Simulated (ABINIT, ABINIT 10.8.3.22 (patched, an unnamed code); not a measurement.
# A GW run on RbBr (Fm-3m) in ABINIT, with inputs changed

A base run on RbBr (Fm-3m), then changed inputs.

Method: PBE and many-body steps on it, plane waves, in ABINIT 10.8.3.22 (patched build).

Most raw output is cut from this account.

The database entry behind the starting cell differs from later determinations by our own check (about 0.5 % short), so it need not match the best structure at ambient conditions.

## (1) Starting point

It takes space group Fm-3m (No. 225, cubic). Conventional cell: a = 6.854 Å, b = 6.854 Å, c = 6.854 Å, α = 90.00°, β = 90.00°, γ = 90.00°. Nearest to Rb lie 6 Br at 3.43 Å. Nearest to Br lie 6 Rb at 3.43 Å. Farther neighbours and most contacts between anions are not listed.

The cell and positions come from the Crystallography Open Database and are kept as given unless a step says otherwise.

## (2) Screening, 4×4×4 mesh, 61 bands, screening to 114.3 eV

This step: ABINIT 10.8.3.22 (patched build); RPA screening on PBE, plane waves, norm-conserving pseudopotentials.

The RPA dielectric matrix is built and inverted for each q.

run.abi

```
acell 3*1.0 Angstrom
rprim 
  0.000000000000 3.427000000000 3.427000000000
  3.427000000000 0.000000000000 3.427000000000
  3.427000000000 3.427000000000 -0.000000000000
ntypat 2
znucl 37 35
natom 2
typat 1 2
xred 
  0.000000000000 0.000000000000 0.000000000000
  0.500000000000 0.500000000000 0.500000000000
pp_dirpath "pseudos"
pseudos "Rb.upf, Br.upf"
ecut 19
ngkpt 4 4 4
nshiftk 1
shiftk 0 0 0
kptopt 1
chksymbreak 0
istwfk *1
occopt 1
irdwfk 1
optdriver 3
nband 61
ecuteps 4.2
inclvkb 2
awtr 1
symchi 1
indata_prefix "in"
outdata_prefix "out"
tmpdata_prefix "tmp"
```

The run is started by

```sh
$ abinit run.abi > log
```

Wall time 25 s (1 MPI rank of Arm Neoverse V2, shared host); peak memory 0.23 GiB.

This step gave:

| Quantity | Value |
| --- | --- |
| ε∞ with local fields, on this mesh, along the program's q direction | 2.358 |
| the same without local fields | 2.834 |
| plasma frequency | 16.56 eV |
| plane waves in the screening matrix | 229 |

Local fields lower ε∞ by 17 %.

## (3) Base

The self-energy is evaluated for the states that the input lists, and the levels follow from it, in one-shot runs by the linearised quasiparticle equation.

This step: G0W0 on PBE, plane waves, norm-conserving pseudopotentials.

run.abi: that of step 2 with these lines changed.

```diff
@@ -23,8 +23,15 @@
 irdwfk 1
-optdriver 3
+optdriver 4
 nband 61
+gwcalctyp 0
+ecutsigx 19
+symsigma 1
+nkptgw 1
+kptgw 
+  0.0000000000 0.0000000000 0.0000000000
+bdgw 
+  6 12
 ecuteps 4.2
-inclvkb 2
-awtr 1
-symchi 1
+irdscr 1
+ppmodel 1
 indata_prefix "in"
```

The run is started by

```sh
$ abinit run.abi > log
```

Wall time 8.9 s (1 MPI rank); peak memory 0.26 GiB.

Numbers from this step:

| Item | Value |
| --- | --- |
| G0W0 gap on the points computed | 6.547 eV |
| starting gap on the mesh | 4.364 eV |
| k of the valence top | 0, 0, 0 |
| k of the conduction bottom | 0, 0, 0 |
| Z at the valence top | 0.817 |
| Z at the conduction bottom | 0.87 |
| least direct G0W0 gap on the computed points | 6.547 eV |

The gap on the mesh goes from 4.36 eV to 6.55 eV, a correction of +2.18 eV.

## (4) No symmetry in the self-energy

run.abi: that of step 3 with these lines changed.

```diff
@@ -27,3 +27,3 @@
 ecutsigx 19
-symsigma 1
+symsigma 0
 nkptgw 1
```

The run is started by

```sh
$ abinit run.abi > log
```

Run time: 59 s. Hardware: 1 MPI rank; peak memory 0.26 GiB.

This step gave:

| Quantity | Value |
| --- | --- |
| G0W0 gap on the points computed | 6.546 eV |
| starting gap on the mesh | 4.364 eV |
| k of the valence top | 0, 0, 0 |
| k of the conduction bottom | 0, 0, 0 |
| Z at the valence top | 0.817 |
| Z at the conduction bottom | 0.87 |
| least direct G0W0 gap on the computed points | 6.546 eV |

Against G0W0 in ABINIT (4×4×4 mesh, 61 bands, screening to 114.3 eV, Godby-Needs plasmon pole), the gap moves by −0.001 eV.

## (5) Point off the mesh

run.abi: that of step 4 with these lines changed.

```diff
@@ -27,8 +27,8 @@
 ecutsigx 19
-symsigma 0
+symsigma 1
 nkptgw 1
 kptgw 
-  0.0000000000 0.0000000000 0.0000000000
+  0.137 0.291 0
 bdgw 
-  6 12
+  8 9
 ecuteps 4.2
```

The run is started by

```sh
$ abinit run.abi > log
```

Run time: 1.3 s. Hardware: 1 MPI rank; peak memory 0.05 GiB.

The run stopped with an error after 1.3 s.

The program's words: k-point [ 1.3700E-01,  2.9100E-01,  0.0000E+00]  not in the list of k points treated in the preparatory SCF run. Change kptgw, or shiftk of previous run.

The fault put into this input: point off the mesh.

## (6) Side by side

Times are wall times on 1 MPI rank of Arm Neoverse V2, shared host, good to a factor of about two. A run's time includes the screening step that it read.

```
                           run   mesh  bands  screening cutoff (eV)  DFT gap (eV)  gap on the mesh (eV)  direct (eV)  ε∞ used  time
                          base  4×4×4     61                  114.3         4.364                 6.547        6.547     2.36  33 s
no symmetry in the self-energy  4×4×4     61                  114.3         4.364                 6.546        6.546     2.36  84 s
```

## (7) Outcome

```
base                           : 6.547 eV
no symmetry in the self-energy : 6.546 eV
known limits                   : not at the basis limit; no spin-orbit coupling
```

What this shows: No symmetry in the self-energy: −0.001 eV against base (keys changed: symsigma). Bands and cutoff are finite, so the gap is not at the basis limit. The miss can reach some tenths of an eV and take either sign; the mesh is an error of its own. In the G0W0 runs levels were corrected at 1 k point alone, so a gap called «on the mesh» is the least over those, and an edge elsewhere would be missed. The many-body steps are scalar-relativistic: spin-orbit coupling is not in them.

[Paths, hosts, dates, memory and timing lines, banners, echoed tables and standing remarks are left out of the program output.]

[Logs are printed without paths, hosts, clocks, repeated set-up lines and the standing remarks that a program may print on its own settings, such as how far it seeks lower states.]

[Runs of the session that timed out or met a known fault of the program may be left out.]

[Hosts, paths, dates, database ids (printed as entryN), source tags and the programs' standing remarks are cut or masked in the printed files.]

[G0W0 gaps are taken among the corrected bands and points alone; a level outside them can change the order at an edge.]

[Where the unnamed code stands beside ABINIT at settings called matched, ABINIT's density can come from a denser mesh and the files from another edition; pairs whose starting gaps differed by over 0.03 eV were left out, so agreement reads better than it is.]
